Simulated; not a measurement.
# The self-interstitial O_i (4-fold void) in La2O3 (P-3m1) at charge 0

One charge state (0) of a self-interstitial in La2O3 (P-3m1), run in a cell of 40 host atoms with 1 O put in.

Calculated with an electronic-structure code; plane-wave PAW DFT, PBEsol; relaxation and single points of a defect supercell.

### 1. The starting structure

The cell holds 41 atoms: 16 La and 25 O. Its edges and angles: a = 7.812 Å, b = 7.812 Å, c = 12.083 Å, α = 90.0°, β = 90.0°, γ = 120.0°. It derives from La2O3 (space group P-3m1). Nearest the centre at fractional (0.486, 0.014, 0.322): O41 at 0.00 Å, O30 at 2.15 Å, O24 at 2.16 Å, O14 at 2.16 Å, La1 at 2.17 Å, O34 at 2.45 Å, La21 at 2.45 Å, La11 at 2.45 Å.

The host's dielectric constants go in as inputs: (4.91, 4.91, 4.84) for the electrons alone, (26.37, 26.37, 27.13) with the ions, computed on the host (DFPT, PBEsol).

The cell's shortest repeat is 7.8 Å.

### 2. Relaxation, PBEsol

Each atom starts 0.03 Å or so off its site in a random direction: a symmetric start keeps its symmetry, and would miss off-centre moves and Jahn–Teller distortions. Forces are taken at the zone centre alone.

A first try with fixed occupations did not converge (60 cycles in all, 13 s). This run has a Fermi–Dirac width of 0.01 eV.

Contents of q0.relax_smeared/input.yaml:

```yaml
crystal:
  lattice:
    - [7.81171718, -6.0e-08, 0.0]
    - [-3.90585854, 6.76514556, 0.0]
    - [0.0, 0.0, 12.08268196]
  atoms:
    - { symbol: La, position: [0.33333333, 0.16666667, 0.37730121] }
    - { symbol: La, position: [0.16666667, 0.33333333, 0.12269879] }
    - { symbol: O, position: [0.33333333, 0.16666667, 0.17701434] }
    - { symbol: O, position: [0.16666667, 0.33333333, 0.32298566] }
    - { symbol: O, position: [0.0, 0.0, 0.0] }
    - { symbol: La, position: [0.33333333, 0.16666667, 0.87730121] }
    - { symbol: La, position: [0.16666667, 0.33333333, 0.62269879] }
    - { symbol: O, position: [0.33333333, 0.16666667, 0.67701434] }
    - { symbol: O, position: [0.16666667, 0.33333333, 0.82298566] }
    - { symbol: O, position: [0.0, 0.0, 0.5] }
    - { symbol: La, position: [0.33333333, 0.66666667, 0.37730121] }
    - { symbol: La, position: [0.16666667, 0.83333333, 0.12269879] }
    - { symbol: O, position: [0.33333333, 0.66666667, 0.17701434] }
    - { symbol: O, position: [0.16666667, 0.83333333, 0.32298566] }
    - { symbol: O, position: [0.0, 0.5, 0.0] }
    - { symbol: La, position: [0.33333333, 0.66666667, 0.87730121] }
    - { symbol: La, position: [0.16666667, 0.83333333, 0.62269879] }
    - { symbol: O, position: [0.33333333, 0.66666667, 0.67701434] }
    - { symbol: O, position: [0.16666667, 0.83333333, 0.82298566] }
    - { symbol: O, position: [0.0, 0.5, 0.5] }
    - { symbol: La, position: [0.83333333, 0.16666667, 0.37730121] }
    - { symbol: La, position: [0.66666667, 0.33333333, 0.12269879] }
    - { symbol: O, position: [0.83333333, 0.16666667, 0.17701434] }
    - { symbol: O, position: [0.66666667, 0.33333333, 0.32298566] }
    - { symbol: O, position: [0.5, 0.0, 0.0] }
    - { symbol: La, position: [0.83333333, 0.16666667, 0.87730121] }
    - { symbol: La, position: [0.66666667, 0.33333333, 0.62269879] }
    - { symbol: O, position: [0.83333333, 0.16666667, 0.67701434] }
    - { symbol: O, position: [0.66666667, 0.33333333, 0.82298566] }
    - { symbol: O, position: [0.5, 0.0, 0.5] }
    - { symbol: La, position: [0.83333333, 0.66666667, 0.37730121] }
    - { symbol: La, position: [0.66666667, 0.83333333, 0.12269879] }
    - { symbol: O, position: [0.83333333, 0.66666667, 0.17701434] }
    - { symbol: O, position: [0.66666667, 0.83333333, 0.32298566] }
    - { symbol: O, position: [0.5, 0.5, 0.0] }
    - { symbol: La, position: [0.83333333, 0.66666667, 0.87730121] }
    - { symbol: La, position: [0.66666667, 0.83333333, 0.62269879] }
    - { symbol: O, position: [0.83333333, 0.66666667, 0.67701434] }
    - { symbol: O, position: [0.66666667, 0.83333333, 0.82298566] }
    - { symbol: O, position: [0.5, 0.5, 0.5] }
    - { symbol: O, position: [0.485695, 0.014305, 0.32249] }
  host:
    repeats: [2, 2, 2]
    atoms:
      - { symbol: La, position: [0.66666667, 0.33333333, 0.75460243] }
      - { symbol: La, position: [0.33333333, 0.66666667, 0.24539757] }
      - { symbol: O, position: [0.66666667, 0.33333333, 0.35402868] }
      - { symbol: O, position: [0.33333333, 0.66666667, 0.64597132] }
      - { symbol: O, position: [0.0, 0.0, 0.0] }
basis:
  ecutwfc: 420
  xc_grid: 2
hamiltonian:
  xc: pbesol
kpoints:
  mp_grid: { grid: [1, 1, 1] }
scf:
  occupations: { method: fermi_dirac, width: 0.01 }
  max_iter: 60
output:
  forces: true
  charged_corrections:
    epsilon: [4.91, 4.91, 4.84]
    static_epsilon: [26.37, 26.37, 27.13]
    defect_position: [0.485695, 0.014305, 0.32249]
relax:
  f_tol: 0.02
  max_steps: 80
  random_displacement: { amplitude: 0.03, seed: 4732 }
checkpoint:
  write: "../q0.relax_smeared.run"
  compress: false
  write_wavefunctions: true
  write_every: 100000
```

Run with:

```console
$ dft run input.yaml --threads 4 --pin off --max-ram 6594MiB --backend cpu --events-out ev --progress --plain --runs-dir out
```

Numbers of over 12 decimals in the logs are rounded to 6 here.

What it wrote:

```text
[... repeated set-up lines and file paths are left out, and long positions are rounded to six places ...]
Engine: dft, aarch64-unknown-linux-gnu
Pseudopotentials: kind: paw
Pseudopotential: La, paw, valence charge 11, recommended cutoff 420 eV (normal), La.paw
Pseudopotential: O, paw, valence charge 6, recommended cutoff 420 eV (normal), O.paw
Functional definition: PBEsol
  exchange = pbesol_x
  correlation = pbesol_c
Crystal: 41 atoms, lattice volume = 638.538 Å³
Basis set: ecut = 420 eV, 12383 PW (Γ), exchange–correlation on 108×108×162 points (8 copies of the dense FFT grid, shifted against one another)
Bands: 204, of which v1, the nominal top of the filled ones, is band 163 counted from 1 (162 counted from 0)
Symmetry: 1 space group operations
k-points: 1
Non-local potential: La, projectors of the file, l = 0: 3, l = 1: 2, l = 2: 2, l = 3: 3
Non-local potential: O, projectors of the file, l = 0: 2, l = 1: 2, l = 2: 1
PAW form: soft (Blöchl's): semilocal exchange-correlation on the pseudo side does not see the compensation charge
PAW frozen core: La, regenerated for the run's functional, and the local potential with it (the file was generated under x = pbe(κ = 0.804, μ = 0.219515), c = pbe(β = 0.066725))
PAW frozen core: O, regenerated for the run's functional, and the local potential with it (the file was generated under x = pbe(κ = 0.804, μ = 0.219515), c = pbe(β = 0.066725))
PAW one-centre angular grid: La, 590 points (default); XC on 64 Gauss nodes
PAW one-centre angular grid: O, 110 points (default); XC on 64 Gauss nodes
Initial density: superposition of atomic densities (neutral atoms: chi_scale 0, normalization atom), corrected by the library's trained network
Initial wavefunctions: pseudopotential atomic-orbital guess
Functional: x = pbesol(κ = 0.804, μ = 0.123457), c = pbesol(β = 0.046)
SCF iter   1: F=—  HF=-112671.318255 eV  |F-HF|=—  |Δ(HF+E_count)|=         —  Δρ=2.64e-2  dr2=5.02e0  ethr=1.77e-3  ⟨swp⟩=7.0  Hψ=818  notcnv=0  defer=21
preconditioner: auto → LDOS  [insulator: Δε(μ)=0.106 eV  Ē_g=12.250 eV  σ=0.010 eV  W_gap=0.99  n_scr=146 (ndim 8)  ℏωp=25.2 eV  f_vac=0.020  D(μ)=1.95/eV (n_scr^D=2)  ε∞_Penn≈5.2  β→1.0]
SCF iter   2: F=—  HF=-112673.898387 eV  |F-HF|=—  |Δ(HF+E_count)|=    2.58e0  Δρ=4.67e-2  dr2=1.61e1  ethr=1.54e-3  ⟨swp⟩=22.0  Hψ=1162  notcnv=0  defer=32  recentre
SCF iter   3: F=—  HF=-112670.896132 eV  |F-HF|=—  |Δ(HF+E_count)|=    3.00e0  Δρ=3.09e-2  dr2=4.97e0  ethr=1.54e-3  ⟨swp⟩=6.0  Hψ=398  notcnv=0  defer=36
SCF iter   4: F=—  HF=-112670.698679 eV  |F-HF|=—  |Δ(HF+E_count)|=   1.97e-1  Δρ=1.85e-2  dr2=2.02e0  ethr=1.52e-3  ⟨swp⟩=3.0  Hψ=242  notcnv=0  defer=36
SCF iter   5: F=—  HF=-112670.637694 eV  |F-HF|=—  |Δ(HF+E_count)|=   6.10e-2  Δρ=1.09e-2  dr2=4.66e-1  ethr=6.21e-4  ⟨swp⟩=1.0  Hψ=168  notcnv=0  defer=36
SCF iter   6: F=—  HF=-112670.634079 eV  |F-HF|=—  |Δ(HF+E_count)|=   3.61e-3  Δρ=9.85e-3  dr2=2.19e-1  ethr=1.43e-4  ⟨swp⟩=1.0  Hψ=168  notcnv=0  defer=36
SCF iter   7: F=—  HF=-112670.653304 eV  |F-HF|=—  |Δ(HF+E_count)|=   1.92e-2  Δρ=1.68e-2  dr2=1.41e0  ethr=6.71e-5  ⟨swp⟩=2.0  Hψ=172  notcnv=0  defer=36  recentre
SCF iter   8: F=—  HF=-112670.629090 eV  |F-HF|=—  |Δ(HF+E_count)|=   2.42e-2  Δρ=9.86e-3  dr2=4.25e-1  ethr=6.71e-5  ⟨swp⟩=1.0  Hψ=168  notcnv=0  defer=36
SCF iter   9: F=—  HF=-112670.624533 eV  |F-HF|=—  |Δ(HF+E_count)|=   4.56e-3  Δρ=6.36e-3  dr2=1.52e-1  ethr=6.71e-5  ⟨swp⟩=2.0  Hψ=169  notcnv=0  defer=36
SCF iter  10: F=—  HF=-112670.624288 eV  |F-HF|=—  |Δ(HF+E_count)|=   2.44e-4  Δρ=7.93e-3  dr2=2.76e-1  ethr=4.66e-5  ⟨swp⟩=1.0  Hψ=235  notcnv=0  defer=36
SCF iter  11: F=—  HF=-112670.621201 eV  |F-HF|=—  |Δ(HF+E_count)|=   3.09e-3  Δρ=3.44e-3  dr2=5.54e-2  ethr=4.66e-5  ⟨swp⟩=1.0  Hψ=168  notcnv=0  defer=36
SCF iter  12: F=—  HF=-112670.620540 eV  |F-HF|=—  |Δ(HF+E_count)|=   6.61e-4  Δρ=2.51e-4  dr2=2.08e-4  ethr=1.70e-5  ⟨swp⟩=1.0  Hψ=168  notcnv=0  defer=36
SCF iter  13: F=—  HF=-112670.621792 eV  |F-HF|=—  |Δ(HF+E_count)|=   1.25e-3  Δρ=3.06e-4  dr2=5.59e-4  ethr=6.37e-8  ⟨swp⟩=2.0  Hψ=321  notcnv=0  defer=36
SCF iter  14: F=—  HF=-112670.621788 eV  |F-HF|=—  |Δ(HF+E_count)|=   3.84e-6  Δρ=1.94e-4  dr2=1.72e-4  ethr=6.37e-8  ⟨swp⟩=1.0  Hψ=168  notcnv=0  defer=36
SCF iter  15: F=-112670.621788 eV  HF=-112670.621788 eV  |F-HF|=8.19e-8  |Δ(HF+E_count)|=   3.72e-7  Δρ=2.44e-5  dr2=2.75e-6  ethr=3.07e-9  ⟨swp⟩=2.0  Hψ=539  notcnv=0
SCF 1 converged in 15 iterations: F = -112670.621788 eV  dr2 = 2.75e-6
  greatest PAW one-centre occupation: 0.973 electrons in one spin orbital (limit 2), on the La atom at site 30 (counted from 0), in its partial waves of l = 0
relax step   1: F+E_penalty+E_count = -112670.62178769 eV  Δ(F+E_penalty+E_count) = +0.000e0 eV  max|allowed force component| = 1.689e0 eV/Å  Δτ_max = 0.0000 Å  (15 SCF iters, dr2 threshold 1.00e-5 eV, accepted)
[... the SCF cycles and remarks between the steps are left out from here to the last step ...]
relax step   2: F+E_penalty+E_count = -112671.30759032 eV  Δ(F+E_penalty+E_count) = -6.858e-1 eV  max|allowed force component| = 1.476e0 eV/Å  Δτ_max = 0.1948 Å  (14 SCF iters, dr2 threshold 1.00e-4 eV, accepted)
relax step   3: F+E_penalty+E_count = -112671.82317424 eV  Δ(F+E_penalty+E_count) = -5.156e-1 eV  max|allowed force component| = 9.426e-1 eV/Å  Δτ_max = 0.2000 Å  (13 SCF iters, dr2 threshold 1.00e-4 eV, accepted)
relax step   4: F+E_penalty+E_count = -112672.14500489 eV  Δ(F+E_penalty+E_count) = -3.218e-1 eV  max|allowed force component| = 8.641e-1 eV/Å  Δτ_max = 0.1950 Å  (8 SCF iters, dr2 threshold 1.00e-4 eV, accepted)
relax step   5: F+E_penalty+E_count = -112672.49032393 eV  Δ(F+E_penalty+E_count) = -3.453e-1 eV  max|allowed force component| = 1.824e0 eV/Å  Δτ_max = 0.1747 Å  (7 SCF iters, dr2 threshold 1.00e-4 eV, accepted)
relax step   6: F+E_penalty+E_count = -112672.79866747 eV  Δ(F+E_penalty+E_count) = -3.083e-1 eV  max|allowed force component| = 1.994e0 eV/Å  Δτ_max = 0.1986 Å  (7 SCF iters, dr2 threshold 1.00e-4 eV, accepted)
relax step   7: F+E_penalty+E_count = -112673.05439422 eV  Δ(F+E_penalty+E_count) = -2.557e-1 eV  max|allowed force component| = 6.440e-1 eV/Å  Δτ_max = 0.0856 Å  (6 SCF iters, dr2 threshold 1.00e-4 eV, accepted)
relax step   8: F+E_penalty+E_count = -112673.13880639 eV  Δ(F+E_penalty+E_count) = -8.441e-2 eV  max|allowed force component| = 5.272e-1 eV/Å  Δτ_max = 0.2000 Å  (6 SCF iters, dr2 threshold 4.33e-5 eV, accepted)
relax step   9: F+E_penalty+E_count = -112673.17337884 eV  Δ(F+E_penalty+E_count) = -3.457e-2 eV  max|allowed force component| = 2.555e-1 eV/Å  Δτ_max = 0.1133 Å  (6 SCF iters, dr2 threshold 2.90e-5 eV, accepted)
relax step  10: F+E_penalty+E_count = -112673.10654903 eV  Δ(F+E_penalty+E_count) = +6.683e-2 eV  max|allowed force component| = 4.226e-1 eV/Å  Δτ_max = 0.0680 Å  (6 SCF iters, dr2 threshold 1.53e-5 eV, rejected (line search))
relax step  11: F+E_penalty+E_count = -112673.20539525 eV  Δ(F+E_penalty+E_count) = -3.202e-2 eV  max|allowed force component| = 4.701e-2 eV/Å  Δτ_max = 0.0340 Å  (9 SCF iters, accepted)
SCF iter   1: F=—  HF=-112673.205881 eV  |F-HF|=—  |Δ(HF+E_count)|=         —  Δρ=1.11e-3  dr2=3.20e-3  ethr=7.78e-6  ⟨swp⟩=7.0  Hψ=623  notcnv=0  defer=37
SCF iter   2: F=—  HF=-112673.205374 eV  |F-HF|=—  |Δ(HF+E_count)|=   5.06e-4  Δρ=5.40e-4  dr2=7.11e-4  ethr=9.83e-7  ⟨swp⟩=2.0  Hψ=386  notcnv=0  defer=37
SCF iter   3: F=—  HF=-112673.205334 eV  |F-HF|=—  |Δ(HF+E_count)|=   4.09e-5  Δρ=2.31e-4  dr2=2.06e-4  ethr=2.18e-7  ⟨swp⟩=2.0  Hψ=318  notcnv=0  defer=37
SCF iter   4: F=—  HF=-112673.205309 eV  |F-HF|=—  |Δ(HF+E_count)|=   2.43e-5  Δρ=4.14e-5  dr2=8.81e-6  ethr=6.33e-8  ⟨swp⟩=2.0  Hψ=314  notcnv=0  defer=37
SCF iter   5: F=—  HF=-112673.206466 eV  |F-HF|=—  |Δ(HF+E_count)|=   1.16e-3  Δρ=2.31e-5  dr2=2.92e-6  ethr=2.70e-9  ⟨swp⟩=2.0  Hψ=314  notcnv=0  defer=37
SCF iter   6: F=—  HF=-112673.206466 eV  |F-HF|=—  |Δ(HF+E_count)|=   4.94e-7  Δρ=7.25e-6  dr2=2.01e-7  ethr=8.96e-10  ⟨swp⟩=2.0  Hψ=300  notcnv=0  defer=37
SCF iter   7: F=-112673.206466 eV  HF=-112673.206466 eV  |F-HF|=1.58e-8  |Δ(HF+E_count)|=   6.96e-8  Δρ=2.35e-6  dr2=2.99e-8  ethr=3.07e-11  ⟨swp⟩=4.0  Hψ=684  notcnv=0
SCF 12 converged in 7 iterations: F = -112673.206466 eV  dr2 = 2.99e-8
relax step  12: F+E_penalty+E_count = -112673.20646599 eV  Δ(F+E_penalty+E_count) = -1.071e-3 eV  max|allowed force component| = 9.962e-3 eV/Å  Δτ_max = 0.0113 Å  (7 SCF iters, accepted)
NSCF: frozen V_eff on 1 k-points
the band table was solved once a step of the walk had ended and its energy, with any forces and stress, was formed, with the checks that follow a solve (1118 applications of the Hamiltonian). They found nothing against the state; [...]
SCF converged after 7 iterations
Free energy (F): -112673.206466 eV
Harris-Foulkes:  -112673.206466 eV  (|F-HF|=1.58e-8)
Internal energy: -112673.206466 eV  (E = F + TS)
E sigma→0 (E₀):  -112673.206466 eV
Fermi energy:    11.984036 eV
--- Per-component energies (eV) ---
  E_band       = 67.791374
  E_kinetic    = 7485.295778
  E_local      = -12400.373927  (includes V_loc(G=0)·N_el)
  E_nonlocal   = 2780.255033
  E_hartree    = 4440.387959
  E_xc         = -4064.022611
  E_vxc        = -4731.202941  (∫ρ·V_xc dr)
  E_paw        = -89079.603834  (= ΣΔE_a)
  E_vpaw       = -1947.025533  (= ΣTr[D̂ρ^β])
  E_aug_tail   = 0.060388  (compensation charges beyond the density's cutoff)
  E_ewald      = -21838.799602
  E_core_change = 3.594349  (= ΣΔE_core)
  E_smearing   = -0.000000  (= −TS)
  E_closure    = -0.000000  (closes the sum)
  Σ components = -112673.206466   (vs F -112673.206466, Δ=0.00e0)
--- Forces (eV/Å), atoms counted from 1 ---
  atom   1  La     0.00765573     0.00552736    -0.00237070
  atom   2  La     0.00209536    -0.00166458    -0.00496953
  atom   3  O      0.00505904    -0.00279675     0.00814834
  [... 7 atoms left out ...]
  atom  11  La     0.00133502     0.00074553     0.00339746
  [... 2 atoms left out ...]
  atom  14  O     -0.00126588     0.00292124    -0.00314289
  [... 6 atoms left out ...]
  atom  21  La    -0.00789272     0.00468974    -0.00100571
  [... 1 atom left out ...]
  atom  23  O     -0.00482664    -0.00343487     0.00606815
  atom  24  O      0.00109087    -0.00208934     0.00538367
  [... 5 atoms left out ...]
  atom  30  O      0.00128639     0.00280548    -0.00378083
  [... 3 atoms left out ...]
  atom  34  O      0.00382838    -0.00186668    -0.00017864
  [... 6 atoms left out ...]
  atom  41  O      0.00148843    -0.00598472     0.00141928
  max |Σ_I F_I| component: 5.05e-5 eV/Å
--- Band table (eV) ---
  k-point 0: bands = ["-19.7165", "-19.5712", "-19.5377", "-19.5183", [... 196 left out ...] "15.3771", "15.3805", "15.4007", "15.4089"]
--- Relaxed structure (12 steps of the walk, 11 accepted, 0 SCFs on fresh bases) ---
  F+E_penalty+E_count = -112673.20646599 eV   max|allowed force component| = 9.962e-3 eV/Å
  atoms:
    - { symbol: La, position: [0.314112, 0.161458, 0.379825] }
    - { symbol: La, position: [0.172964, 0.347041, 0.121035] }
    - { symbol: O, position: [0.317561, 0.171166, 0.172305] }
    [... 7 atoms left out ...]
    - { symbol: La, position: [0.339597, 0.680188, 0.376333] }
    [... 2 atoms left out ...]
    - { symbol: O, position: [0.154719, 0.829335, 0.323327] }
    [... 6 atoms left out ...]
    - { symbol: La, position: [0.846230, 0.161511, 0.379769] }
    [... 1 atom left out ...]
    - { symbol: O, position: [0.852446, 0.171213, 0.172229] }
    - { symbol: O, position: [0.657507, 0.316254, 0.321571] }
    [... 5 atoms left out ...]
    - { symbol: O, position: [0.492722, -0.013603, 0.515226] }
    [... 3 atoms left out ...]
    - { symbol: O, position: [0.673605, 0.829486, 0.323167] }
    [... 6 atoms left out ...]
    - { symbol: O, position: [0.553575, 0.108344, 0.290473] }
```

Run time: 53 s. Hardware: 4 threads of Arm Neoverse V1, shared host; peak memory 0.79 GiB.

The steps of the relaxation:

```
step  energy less that of the first step (eV)  largest force component (eV/Å)
   1                                   0.0000                          1.6891
   2                                  -0.6858                          1.4760
   3                                  -1.2014                          0.9426
   4                                  -1.5232                          0.8641
   5                                  -1.8685                          1.8236
   6                                  -2.1769                          1.9938
   7                                  -2.4326                          0.6440
   8                                  -2.5170                          0.5272
   9                                  -2.5516                          0.2555
  10                                  -2.4848                          0.4226
  11                                  -2.5836                          0.0470
  12                                  -2.5847                          0.0100
```

Relaxation step 10 was tried and not accepted.

The atoms that moved most (Å, from the sites as typed, ahead of the random displacement):

```
atom      dx      dy      dz  length
 O41   0.163   0.637  -0.388   0.763
 O30  -0.004  -0.091   0.183   0.204
  O3  -0.141   0.031  -0.058   0.155
 O23   0.132   0.031  -0.059   0.148
  O5  -0.003  -0.136  -0.039   0.142
 O33  -0.004  -0.101   0.094   0.138
 La1  -0.130  -0.035   0.029   0.137
La21   0.121  -0.034   0.029   0.129
```

The largest force component ends at 0.0100 eV/Å, within the tolerance of 0.02 eV/Å. The energy fell by 2.58 eV, counted from the randomly displaced start.

Neighbours of O41 at the end:

```
atom  distance (Å)
 O24         1.456
 La1         2.369
La21         2.369
La22         2.532
  O3         2.566
 O23         2.566
 O34         2.797
 O14         2.797
 O30         2.838
```

Among the atoms that came to bonding distance: O24–O41 1.46 Å (from 2.16).

(Part 1 of 2 ends here.)

[Logs are printed without paths, hosts, clocks, repeated set-up lines and the standing remarks that a program may print on its own settings, such as how far it seeks lower states.]

[Hosts, paths, dates, database ids (printed as entryN), source tags and the programs' standing remarks are cut or masked in the printed files.]

[A defect's name tells the site on which it was built; relaxed atoms can leave that site.]

[For some hosts the program warned that the k-mesh of the response run may be too coarse for force constants and the static dielectric constant; such warnings are not shown here.]
